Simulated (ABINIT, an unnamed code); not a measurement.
# A GW chain in ABINIT: NaHO (P4/nmm), part 2 of 3

Aim: the G0W0 gap of NaHO (P4/nmm) on LDA, step by step.

ABINIT 10.8.3; LDA and many-body steps on it, plane waves. Known limits of the many-body steps: not at the basis limit; coarse k mesh.

So far. Step 2 (Ground state): The gap is indirect, with the least direct gap 0.05 eV higher.

### 3. Bands along the symmetry lines

Level of this step: DFT, LDA, plane waves, norm-conserving pseudopotentials (ABINIT).

The cheap functional maps the bands first; the places of the edges decide which points the dearer methods must see.

The input, run.abi:

```
acell 3*1.0 Angstrom
rprim 
  4.410346716200 0.000000000000 0.000000000000
  0.000000000000 4.410346716200 0.000000000000
  0.000000000000 0.000000000000 3.215392708200
ntypat 3
znucl 11 1 8
natom 6
typat 1 1 2 2 3 3
xred 
  0.000000000000 0.000000000000 0.000000000000
  0.500000000000 0.500000000000 0.000000000000
  0.000000000000 0.500000000000 0.535675870000
  0.500000000000 0.000000000000 0.464324130000
  0.000000000000 0.500000000000 0.235235840000
  0.500000000000 0.000000000000 0.764764160000
pp_dirpath "pseudos"
pseudos "Na.upf, H.upf, O.upf"
ecut 38
iscf -2
irdden 1
kptopt 0
nkpt 75
kpt 
  0.00000000 0.00000000 0.00000000
  0.00000000 0.06250000 0.00000000
  0.00000000 0.12500000 0.00000000
  0.00000000 0.18750000 0.00000000
  0.00000000 0.25000000 0.00000000
  0.00000000 0.31250000 0.00000000
  0.00000000 0.37500000 0.00000000
  0.00000000 0.43750000 0.00000000
  0.00000000 0.50000000 0.00000000
  0.06250000 0.50000000 0.00000000
  0.12500000 0.50000000 0.00000000
  0.18750000 0.50000000 0.00000000
  0.25000000 0.50000000 0.00000000
  0.31250000 0.50000000 0.00000000
  0.37500000 0.50000000 0.00000000
  0.43750000 0.50000000 0.00000000
  0.50000000 0.50000000 0.00000000
  0.43750000 0.43750000 0.00000000
  0.37500000 0.37500000 0.00000000
  0.31250000 0.31250000 0.00000000
  0.25000000 0.25000000 0.00000000
  0.18750000 0.18750000 0.00000000
  0.12500000 0.12500000 0.00000000
  0.06250000 0.06250000 0.00000000
  0.00000000 0.00000000 0.00000000
  0.00000000 0.00000000 0.06250000
  0.00000000 0.00000000 0.12500000
  0.00000000 0.00000000 0.18750000
  0.00000000 0.00000000 0.25000000
  0.00000000 0.00000000 0.31250000
  0.00000000 0.00000000 0.37500000
  0.00000000 0.00000000 0.43750000
  0.00000000 0.00000000 0.50000000
  0.00000000 0.06250000 0.50000000
  0.00000000 0.12500000 0.50000000
  0.00000000 0.18750000 0.50000000
  0.00000000 0.25000000 0.50000000
  0.00000000 0.31250000 0.50000000
  0.00000000 0.37500000 0.50000000
  0.00000000 0.43750000 0.50000000
  0.00000000 0.50000000 0.50000000
  0.06250000 0.50000000 0.50000000
  0.12500000 0.50000000 0.50000000
  0.18750000 0.50000000 0.50000000
  0.25000000 0.50000000 0.50000000
  0.31250000 0.50000000 0.50000000
  0.37500000 0.50000000 0.50000000
  0.43750000 0.50000000 0.50000000
  0.50000000 0.50000000 0.50000000
  0.43750000 0.43750000 0.50000000
  0.37500000 0.37500000 0.50000000
  0.31250000 0.31250000 0.50000000
  0.25000000 0.25000000 0.50000000
  0.18750000 0.18750000 0.50000000
  0.12500000 0.12500000 0.50000000
  0.06250000 0.06250000 0.50000000
  0.00000000 0.00000000 0.50000000
  0.00000000 0.50000000 0.00000000
  0.00000000 0.50000000 0.06250000
  0.00000000 0.50000000 0.12500000
  0.00000000 0.50000000 0.18750000
  0.00000000 0.50000000 0.25000000
  0.00000000 0.50000000 0.31250000
  0.00000000 0.50000000 0.37500000
  0.00000000 0.50000000 0.43750000
  0.00000000 0.50000000 0.50000000
  0.50000000 0.50000000 0.00000000
  0.50000000 0.50000000 0.06250000
  0.50000000 0.50000000 0.12500000
  0.50000000 0.50000000 0.18750000
  0.50000000 0.50000000 0.25000000
  0.50000000 0.50000000 0.31250000
  0.50000000 0.50000000 0.37500000
  0.50000000 0.50000000 0.43750000
  0.50000000 0.50000000 0.50000000
istwfk *1
nband 23
nbdbuf 2
tolwfr 1e-08
nstep 40
prtwf 0
prtvol 0
indata_prefix "in"
outdata_prefix "out"
tmpdata_prefix "tmp"
```

The run is started by

```bash
> OMP_NUM_THREADS=1 mpirun -n 4 abinit run.abi > log
```

Numbers of over 12 decimals in the logs are rounded to 6 here.

Output:

```text
.Version 10.8.3 of ABINIT. v10.8.2 released Aug 2026.

 Symmetries : space group P4/n m m (#129); Bravais tP (primitive tetrag.)
[... echo of the input left out ...]
== DATASET  1 ==================================================================
-   mpi_nproc: 4, omp_nthreads: 1 (-1 if OMP is not activated)

--- !DatasetInfo
iteration_state: {dtset: 1, }
dimensions: {natom: 6, nkpt: 75, mband: 23, nsppol: 1, nspinor: 1, nspden: 1, mpw: 4789, }
cutoff_energies: {ecut:  38.0, pawecutdg:  -1.0, }
electrons: {nelect:   3.20000000E+01, charge:   0.00000000E+00, occopt:   1.00000000E+00, tsmear:   1.00000000E-02, }

 Real(R)+Recip(G) space primitive vectors, cartesian coordinates (Bohr,Bohr^-1):
 R(1)=  8.3343474  0.0000000  0.0000000  G(1)=  0.1199854  0.0000000  0.0000000
 R(2)=  0.0000000  8.3343474  0.0000000  G(2)=  0.0000000  0.1199854  0.0000000
 R(3)=  0.0000000  0.0000000  6.0762116  G(3)=  0.0000000  0.0000000  0.1645762
 Unit cell volume ucvol=  4.2206184E+02 bohr^3
 Angles (23,13,12)=  9.00000000E+01  9.00000000E+01  9.00000000E+01 degrees

 getcut: wavevector=  0.0000  0.0000  0.0000  ngfft=  48  48  36
         ecut(hartree)=     38.000   => boxcut(ratio)=   2.07545

--- Pseudopotential description ------------------------------------------------
- Na Generated using ONCVPSP code by D. R. Hamann
- 11.00000   9.00000  180309                  znucl, zion, pspdat
12 -1012 1 -1 1968                            pspcod,pspxc,lmax,lloc,mmax
     nproj     2     2     0
  pspatm : epsatm=    9.37365322
         --- l  ekb(1:nproj) -->
             0    2.664741   -0.674314
             1   -6.796556   -2.419774
 pspatm: atomic psp has been read  and splines computed

- H Generated using ONCVPSP code by D. R. Hamann
-  1.00000   1.00000  180309                  znucl, zion, pspdat
12 -1012 1 -1 1180                            pspcod,pspxc,lmax,lloc,mmax
     nproj     2     1     0
  pspatm : epsatm=    0.35439867
         --- l  ekb(1:nproj) -->
             0   -1.665338   -0.519510
             1   -0.275071
 pspatm: atomic psp has been read  and splines computed

- O Generated using ONCVPSP code by D. R. Hamann
-  8.00000   6.00000  201201                  znucl, zion, pspdat
12 -1012 2 -1 926                             pspcod,pspxc,lmax,lloc,mmax
     nproj     2     2     1
  pspatm : epsatm=    6.27558587
         --- l  ekb(1:nproj) -->
[...]
2   -1.033686
 pspatm: atomic psp has been read  and splines computed

--------------------------------------------------------------------------------

================================================================================
 prteigrs : about to open file out_EIG
 Non-SCF case, kpt    1 (  0.00000  0.00000  0.00000), residuals and eigenvalues=
  1.17E-09  2.03E-09  2.86E-09  3.76E-09  6.83E-09  3.11E-09  1.39E-09  5.06E-09
[...]
-4.7487E-02 -4.7487E-02 -4.4390E-02 -4.4390E-02  2.8921E-01  2.8921E-01
  3.2737E-01  3.2737E-01  3.7413E-01  3.7413E-01  4.7148E-01

--- !ResultsGS
iteration_state: {dtset: 1, }
comment   : Summary of ground state results
lattice_vectors:
- [  8.3343474,   0.0000000,   0.0000000, ]
- [  0.0000000,   8.3343474,   0.0000000, ]
- [  0.0000000,   0.0000000,   6.0762116, ]
lattice_lengths: [   8.33435,    8.33435,    6.07621, ]
lattice_angles: [ 90.000,  90.000,  90.000, ] # degrees, (23, 13, 12)
lattice_volume:   4.2206184E+02
convergence: {deltae:  0.000E+00, res2:  0.000E+00, residm:  9.992E-09, diffor:  0.000E+00, }
etotal    :  -1.25525007E+02
entropy   :   0.00000000E+00
fermie    :  -2.23182530E-02
cartesian_stress_tensor: null
pressure_GPa: null
xred      :
- [  0.0000E+00,   0.0000E+00,   0.0000E+00, Na]
- [  5.0000E-01,   5.0000E-01,   0.0000E+00, Na]
- [  0.0000E+00,   5.0000E-01,   5.3568E-01,  H]
- [  5.0000E-01,   0.0000E+00,   4.6432E-01,  H]
- [  0.0000E+00,   5.0000E-01,   2.3524E-01,  O]
- [  5.0000E-01,   0.0000E+00,   7.6476E-01,  O]
cartesian_forces: null
force_length_stats: {min: null, max: null, mean: null, }

 Integrated electronic density in atomic spheres:
 ------------------------------------------------
 Atom  Sphere_radius  Integrated_density
[...]
================================================================================

 ----iterations are completed or convergence reached----

 Mean square residual over all n,k,spin=   41.425E-10; max=  99.915E-10
 reduced coordinates (array xred) for    6 atoms
[...]
0.000000000000      0.500000000000      0.235235840000
       0.500000000000      0.000000000000      0.764764160000

 cartesian coordinates (angstrom) at end:
    1      0.000000     0.000000     0.000000
    2      2.205173     2.205173     0.000000
    3      0.000000     2.205173     1.722408
    4      2.205173     0.000000     1.492984
    5      0.000000     2.205173     0.756376
    6      2.205173     0.000000     2.459017
 length scales=  1.889726125908  1.889726125908  1.889726125908 bohr
              =  1.000000000000  1.000000000000  1.000000000000 angstroms
 prteigrs : about to open file out_EIG
 Eigenvalues (hartree) for nkpt=  75  k points:
 kpt#   1, nband= 23, wtk=  1.00000, kpt=  0.0000  0.0000  0.0000 (reduced coord)
[...]
kpt#   2, nband= 23, wtk=  1.00000, kpt=  0.0000  0.0625  0.0000 (reduced coord)
[...]
kpt#   3, nband= 23, wtk=  1.00000, kpt=  0.0000  0.1250  0.0000 (reduced coord)
[...]
kpt#  74, nband= 23, wtk=  1.00000, kpt=  0.5000  0.5000  0.4375 (reduced coord)
[...]
0.28911    0.28911    0.32119    0.32119    0.37821    0.37821    0.47565
 kpt#  75, nband= 23, wtk=  1.00000, kpt=  0.5000  0.5000  0.5000 (reduced coord)
  -1.79454   -1.79454   -0.78937   -0.78937   -0.78847   -0.78847   -0.78150   -0.78150
  -0.61885   -0.61885   -0.20523   -0.20523   -0.04749   -0.04749   -0.04439   -0.04439
   0.28921    0.28921    0.32737    0.32737    0.37413    0.37413    0.47148

== END DATASET(S) ==============================================================
================================================================================

 -outvars: echo values of variables after computation  --------
            nband          23
             nkpt          75
          spgroup         129
 [... the other variables as echoed above ...]

 Calculation completed.
```

This step gave:

| Quantity | Value |
| --- | --- |
| gap | 3.194 eV |
| k of the valence top | 0.5, 0.5, 0 |
| k of the conduction bottom | 0, 0, 0 |
| least direct gap | 3.241 eV |

The gap is 3.194 eV, as in the run before at this level.

The electronic bands at the labelled points (eV, zero at the top of the highest filled band):

```csv
point,band 13,band 14,band 15,band 16,band 17,band 18,band 19,band 20
Γ,-1.24,-1.24,-0.05,-0.05,3.19,7.28,8.47,11.60
halfway,-1.31,-1.09,-0.58,-0.24,4.10,6.98,8.59,10.77
X,-1.18,-1.18,-0.69,-0.69,5.72,5.72,9.43,9.43
halfway,-1.69,-1.69,-0.24,-0.24,5.86,5.86,8.84,8.84
M,-2.00,-2.00,0.00,0.00,6.00,6.00,8.45,8.45
halfway,-1.64,-1.19,-0.68,-0.02,4.65,6.82,8.45,9.76
Γ,-1.24,-1.24,-0.05,-0.05,3.19,7.28,8.47,11.60
halfway,-0.97,-0.97,-0.08,-0.08,4.66,8.91,9.29,11.31
Z,-0.46,-0.46,-0.34,-0.34,6.47,9.04,10.49,11.04
halfway,-0.50,-0.43,-0.43,-0.34,6.75,8.76,9.56,10.81
R,-0.53,-0.53,-0.37,-0.37,7.51,7.51,10.13,10.13
halfway,-0.60,-0.60,-0.49,-0.49,7.95,7.95,10.00,10.00
A,-0.68,-0.68,-0.60,-0.60,8.48,8.48,9.52,9.52
halfway,-0.57,-0.47,-0.46,-0.45,7.11,8.97,9.50,9.94
Z,-0.46,-0.46,-0.34,-0.34,6.47,9.04,10.49,11.04
jump to X,-1.18,-1.18,-0.69,-0.69,5.72,5.72,9.43,9.43
halfway,-0.84,-0.84,-0.53,-0.53,6.75,6.75,10.02,10.02
R,-0.53,-0.53,-0.37,-0.37,7.51,7.51,10.13,10.13
jump to M,-2.00,-2.00,0.00,0.00,6.00,6.00,8.45,8.45
halfway,-1.55,-1.55,-0.10,-0.10,7.67,7.67,8.46,8.46
A,-0.68,-0.68,-0.60,-0.60,8.48,8.48,9.52,9.52
```

### 4. Empty states on the mesh, 2×2×4 mesh, 50 bands

The sums over transitions need many empty states on a uniform mesh; this step solves for them.

The input, run.abi:

```
acell 3*1.0 Angstrom
rprim 
  4.410346716200 0.000000000000 0.000000000000
  0.000000000000 4.410346716200 0.000000000000
  0.000000000000 0.000000000000 3.215392708200
ntypat 3
znucl 11 1 8
natom 6
typat 1 1 2 2 3 3
xred 
  0.000000000000 0.000000000000 0.000000000000
  0.500000000000 0.500000000000 0.000000000000
  0.000000000000 0.500000000000 0.535675870000
  0.500000000000 0.000000000000 0.464324130000
  0.000000000000 0.500000000000 0.235235840000
  0.500000000000 0.000000000000 0.764764160000
pp_dirpath "pseudos"
pseudos "Na.upf, H.upf, O.upf"
ecut 38
ngkpt 2 2 4
nshiftk 1
shiftk 0 0 0
kptopt 1
chksymbreak 0
iscf -2
irdden 1
istwfk *1
nband 50
nbdbuf 4
tolwfr 1e-09
nstep 60
prtvol 0
indata_prefix "in"
outdata_prefix "out"
tmpdata_prefix "tmp"
```

Output:

```text
.Version 10.8.3 of ABINIT. v10.8.2 released Aug 2026.

 Symmetries : space group P4/n m m (#129); Bravais tP (primitive tetrag.)
[... echo of the input left out ...]
== DATASET  1 ==================================================================
-   mpi_nproc: 4, omp_nthreads: 1 (-1 if OMP is not activated)

--- !DatasetInfo
iteration_state: {dtset: 1, }
dimensions: {natom: 6, nkpt: 9, mband: 50, nsppol: 1, nspinor: 1, nspden: 1, mpw: 4789, }
cutoff_energies: {ecut:  38.0, pawecutdg:  -1.0, }
electrons: {nelect:   3.20000000E+01, charge:   0.00000000E+00, occopt:   1.00000000E+00, tsmear:   1.00000000E-02, }

 Real(R)+Recip(G) space primitive vectors, cartesian coordinates (Bohr,Bohr^-1):
 R(1)=  8.3343474  0.0000000  0.0000000  G(1)=  0.1199854  0.0000000  0.0000000
 R(2)=  0.0000000  8.3343474  0.0000000  G(2)=  0.0000000  0.1199854  0.0000000
 R(3)=  0.0000000  0.0000000  6.0762116  G(3)=  0.0000000  0.0000000  0.1645762
 Unit cell volume ucvol=  4.2206184E+02 bohr^3
 Angles (23,13,12)=  9.00000000E+01  9.00000000E+01  9.00000000E+01 degrees

 getcut: wavevector=  0.0000  0.0000  0.0000  ngfft=  48  48  36
         ecut(hartree)=     38.000   => boxcut(ratio)=   2.07545

--- Pseudopotential description ------------------------------------------------
- Na Generated using ONCVPSP code by D. R. Hamann
- 11.00000   9.00000  180309                  znucl, zion, pspdat
12 -1012 1 -1 1968                            pspcod,pspxc,lmax,lloc,mmax
     nproj     2     2     0
  pspatm : epsatm=    9.37365322
         --- l  ekb(1:nproj) -->
             0    2.664741   -0.674314
             1   -6.796556   -2.419774
 pspatm: atomic psp has been read  and splines computed

- H Generated using ONCVPSP code by D. R. Hamann
-  1.00000   1.00000  180309                  znucl, zion, pspdat
12 -1012 1 -1 1180                            pspcod,pspxc,lmax,lloc,mmax
     nproj     2     1     0
  pspatm : epsatm=    0.35439867
         --- l  ekb(1:nproj) -->
             0   -1.665338   -0.519510
             1   -0.275071
 pspatm: atomic psp has been read  and splines computed

- O Generated using ONCVPSP code by D. R. Hamann
-  8.00000   6.00000  201201                  znucl, zion, pspdat
12 -1012 2 -1 926                             pspcod,pspxc,lmax,lloc,mmax
     nproj     2     2     1
  pspatm : epsatm=    6.27558587
         --- l  ekb(1:nproj) -->
[...]
2   -1.033686
 pspatm: atomic psp has been read  and splines computed

--------------------------------------------------------------------------------

================================================================================
 prteigrs : about to open file out_EIG
 Non-SCF case, kpt    1 (  0.00000  0.00000  0.00000), residuals and eigenvalues=
  2.91E-10  9.70E-10  9.30E-11  1.15E-10  1.47E-10  5.24E-11  1.02E-10  8.19E-10
  3.84E-10  7.06E-10  8.02E-10  8.15E-11  1.33E-10  7.51E-10  6.59E-11  7.94E-11
  5.68E-10  3.57E-10  1.32E-10  1.17E-10  2.16E-10  3.26E-10  3.87E-10  5.74E-11
[...]
2.06E-06  2.34E-05
 -1.7951E+00 -1.7944E+00 -7.8697E-01 -7.8647E-01 -7.8647E-01 -7.8572E-01
 -7.8240E-01 -7.8240E-01 -6.3984E-01 -6.2653E-01 -1.4476E-01 -1.3445E-01
 -6.8072E-02 -6.8072E-02 -2.4032E-02 -2.4032E-02  9.5073E-02  2.4510E-01
[...]
9.3096E-01  9.5868E-01  9.6629E-01  9.6706E-01  9.6706E-01  9.9305E-01
  1.1021E+00  1.1670E+00  1.1670E+00  1.1756E+00  1.2244E+00  1.2681E+00
  1.3111E+00  1.3112E+00
 prteigrs : prtvol=0 or 1, do not print more k-points.

--- !ResultsGS
iteration_state: {dtset: 1, }
comment   : Summary of ground state results
lattice_vectors:
- [  8.3343474,   0.0000000,   0.0000000, ]
- [  0.0000000,   8.3343474,   0.0000000, ]
- [  0.0000000,   0.0000000,   6.0762116, ]
lattice_lengths: [   8.33435,    8.33435,    6.07621, ]
lattice_angles: [ 90.000,  90.000,  90.000, ] # degrees, (23, 13, 12)
lattice_volume:   4.2206184E+02
convergence: {deltae:  0.000E+00, res2:  0.000E+00, residm:  9.841E-10, diffor:  0.000E+00, }
etotal    :  -1.25525007E+02
entropy   :   0.00000000E+00
fermie    :  -2.23182530E-02
cartesian_stress_tensor: null
pressure_GPa: null
xred      :
- [  0.0000E+00,   0.0000E+00,   0.0000E+00, Na]
- [  5.0000E-01,   5.0000E-01,   0.0000E+00, Na]
- [  0.0000E+00,   5.0000E-01,   5.3568E-01,  H]
- [  5.0000E-01,   0.0000E+00,   4.6432E-01,  H]
- [  0.0000E+00,   5.0000E-01,   2.3524E-01,  O]
- [  5.0000E-01,   0.0000E+00,   7.6476E-01,  O]
cartesian_forces: null
force_length_stats: {min: null, max: null, mean: null, }

 Integrated electronic density in atomic spheres:
 ------------------------------------------------
 Atom  Sphere_radius  Integrated_density
[...]
================================================================================

 ----iterations are completed or convergence reached----

 Mean square residual over all n,k,spin=   38.348E-11; max=  98.408E-11
 reduced coordinates (array xred) for    6 atoms
[...]
0.000000000000      0.500000000000      0.235235840000
       0.500000000000      0.000000000000      0.764764160000

 cartesian coordinates (angstrom) at end:
    1      0.000000     0.000000     0.000000
    2      2.205173     2.205173     0.000000
    3      0.000000     2.205173     1.722408
    4      2.205173     0.000000     1.492984
    5      0.000000     2.205173     0.756376
    6      2.205173     0.000000     2.459017
 length scales=  1.889726125908  1.889726125908  1.889726125908 bohr
              =  1.000000000000  1.000000000000  1.000000000000 angstroms
 prteigrs : about to open file out_EIG
 Eigenvalues (hartree) for nkpt=   9  k points:
 kpt#   1, nband= 50, wtk=  0.06250, kpt=  0.0000  0.0000  0.0000 (reduced coord)
[...]
0.85376    0.88750    0.89262    0.93096    0.93096    0.95868    0.96629    0.96706
   0.96706    0.99305    1.10211    1.16696    1.16696    1.17562    1.22443    1.26807
   1.31114    1.31117
 prteigrs : prtvol=0 or 1, do not print more k-points.

== END DATASET(S) ==============================================================
================================================================================

 -outvars: echo values of variables after computation  --------
            nband          50
             nkpt           9
          spgroup         129
 [... the other variables as echoed above ...]

 Calculation completed.
```

Numbers from this step:

```yaml
gap: 3.194 eV
k_of_the_valence_top: 0.5, 0.5, 0
k_of_the_conduction_bottom: 0, 0, 0
least_direct_gap: 3.241 eV
k_points_computed: 9
lowest_point_of_the_top_converged_band_above_the_valence_top: 32.34 eV
```

On this mesh the gap is 3.194 eV.

[end of part 2 of 3]

[Paths, hosts, dates, memory and timing lines, banners, echoed tables and standing remarks are left out of the program output.]

[Logs are printed without paths, hosts, clocks, repeated set-up lines and the standing remarks that a program may print on its own settings, such as how far it seeks lower states.]

[Runs of the session that timed out or met a known fault of the program may be left out.]

[Hosts, paths, dates, database ids (printed as entryN), source tags and the programs' standing remarks are cut or masked in the printed files.]

[G0W0 gaps are taken among the corrected bands and points alone; a level outside them can change the order at an edge.]

[Where the unnamed code stands beside ABINIT at settings called matched, ABINIT's density can come from a denser mesh and the files from another edition; pairs whose starting gaps differed by over 0.03 eV were left out, so agreement reads better than it is.]
